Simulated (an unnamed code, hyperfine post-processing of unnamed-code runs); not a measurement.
**Muon sites in LaSF**

Wanted: stable muon positions in LaSF, their energies and their couplings to electrons and nuclei. The muon is a hydrogen atom in the runs.

Method: DFT, PBE, plane-wave PAW, PAW set soft_1, spin-polarised where the cell is neutral, scalar-relativistic, in the unnamed code.

## Step 1: The starting structure

The cell holds 25 atoms: 8 La, 8 S, 8 F and 1 H. Its edges and angles: a = 8.088 Å, b = 8.088 Å, c = 9.042 Å, α = 116.6°, β = 116.6°, γ = 90.0°. It derives from LaSF. Nearest the centre at fractional (-0.002, -0.005, 0.503): H25 at 0.00 Å, S11 at 2.23 Å, S14 at 2.26 Å, S9 at 2.32 Å, S13 at 2.32 Å, La6 at 2.73 Å, La3 at 2.75 Å, La5 at 2.78 Å. The cell carries charge +1.

## Step 2: Start at (-0.002, -0.005, 0.503), cell charge +1

The muon is put into a void, 2.23 Å from the nearest atom. The cell has one electron fewer, as for a bare positive muon.

input.yaml

```yaml
crystal:
  lattice:
    - [0.0, -8.0876, 0.0]
    - [-8.0876, 0.0, 0.0]
    - [4.0438, 4.0438, -7.0041]
  atoms:
    - { symbol: La, position: [0.865025, 0.115025, 0.23005] }
    - { symbol: La, position: [0.365025, 0.115025, 0.23005] }
    - { symbol: La, position: [0.865025, 0.615025, 0.23005] }
    - { symbol: La, position: [0.365025, 0.615025, 0.23005] }
    - { symbol: La, position: [0.384975, 0.134975, 0.76995] }
    - { symbol: La, position: [0.884975, 0.134975, 0.76995] }
    - { symbol: La, position: [0.384975, 0.634975, 0.76995] }
    - { symbol: La, position: [0.884975, 0.634975, 0.76995] }
    - { symbol: S, position: [0.0752, 0.3252, 0.6504] }
    - { symbol: S, position: [0.5752, 0.3252, 0.6504] }
    - { symbol: S, position: [0.0752, 0.8252, 0.6504] }
    - { symbol: S, position: [0.5752, 0.8252, 0.6504] }
    - { symbol: S, position: [0.1748, 0.9248, 0.3496] }
    - { symbol: S, position: [0.6748, 0.9248, 0.3496] }
    - { symbol: S, position: [0.1748, 0.4248, 0.3496] }
    - { symbol: S, position: [0.6748, 0.4248, 0.3496] }
    - { symbol: F, position: [0.25, 0.25, 0.0] }
    - { symbol: F, position: [0.75, 0.25, 0.0] }
    - { symbol: F, position: [0.25, 0.75, 0.0] }
    - { symbol: F, position: [0.75, 0.75, 0.0] }
    - { symbol: F, position: [0.5, 0.5, 0.0] }
    - { symbol: F, position: [0.0, 0.5, 0.0] }
    - { symbol: F, position: [0.5, 0.0, 0.0] }
    - { symbol: F, position: [0.0, 0.0, 0.0] }
    - { symbol: H, position: [-0.00228, -0.00475, 0.50286] }
total_charge: 1
kpoints:
  mp_grid: { grid: [2, 2, 2] }
scf:
  lower_state_search: "off"
  occupations: { method: fermi_dirac, width: 0.02 }
hamiltonian:
  xc: pbe
  pseudopotentials: { kind: paw, paw: { folder: soft_1 } }
output:
  forces: true
# [... lines on directions and stored grids left out ...]
relax:
  f_tol: 0.03
  max_steps: 35
```

Launch:

```
> dft run input.yaml --threads 4 --pin off --max-ram 8192MiB --backend cpu --events-out ev --progress --plain --runs-dir out
```

The runs that follow: start at (-0.002, -0.005, 0.503), neutral cell; start at (-0.040, 0.208, 0.441), cell charge +1; start at (-0.104, 0.145, 0.508), neutral cell; the sites together.

**Question.** What will these runs give for the lowest site found, positive muon?

The positive muon sits between S and S, at 1.50 and 1.83 Å. In zero field the polarisation of the positive muon would relax on a scale of 1/Δ = 7.2 μs. Two starts end with the same nearest neighbours, probably on sites alike in the crystal; the cell's shape and the force tolerance can still part their energies a little.

- lowest site found, positive muon: S 1.50, S 1.83 Å; Δ 0.139 μs⁻¹
- lowest site found, neutral cell: S 1.51, La 2.40 Å; no coupling read

Only a few starting points were tried, so a lower site may exist. The muon is held at rest: its zero-point motion, several tenths of an eV, can reorder sites and changes contact couplings. A charged cell sits in a uniform background, and the muon's images lie only 8.1 Å apart, which can shift site energies by tenths of an eV. Semilocal functionals tend to spread the electron of a neutral centre too far.

Wall times in the study that this comes from, which may hold more runs than are used here (unnamed code, relaxation of atoms, La8HS8F8, 25 atoms, k-mesh 2×2×2, cutoff 420 eV), all on 4 threads of Arm Neoverse V1, shared host:

| level | charge | runs | wall time |
| --- | --- | --- | --- |
| PBE | +1 | 2 | 81 s to 1.9 min each |
| PBE, spin-polarised | 0 | 2 | 97 s to 5.2 min each |

[Logs are printed without paths, hosts, clocks, repeated set-up lines and the standing remarks that a program may print on its own settings, such as how far it seeks lower states.]

[Hosts, paths, dates, database ids (printed as entryN), source tags and the programs' standing remarks are cut or masked in the printed files.]
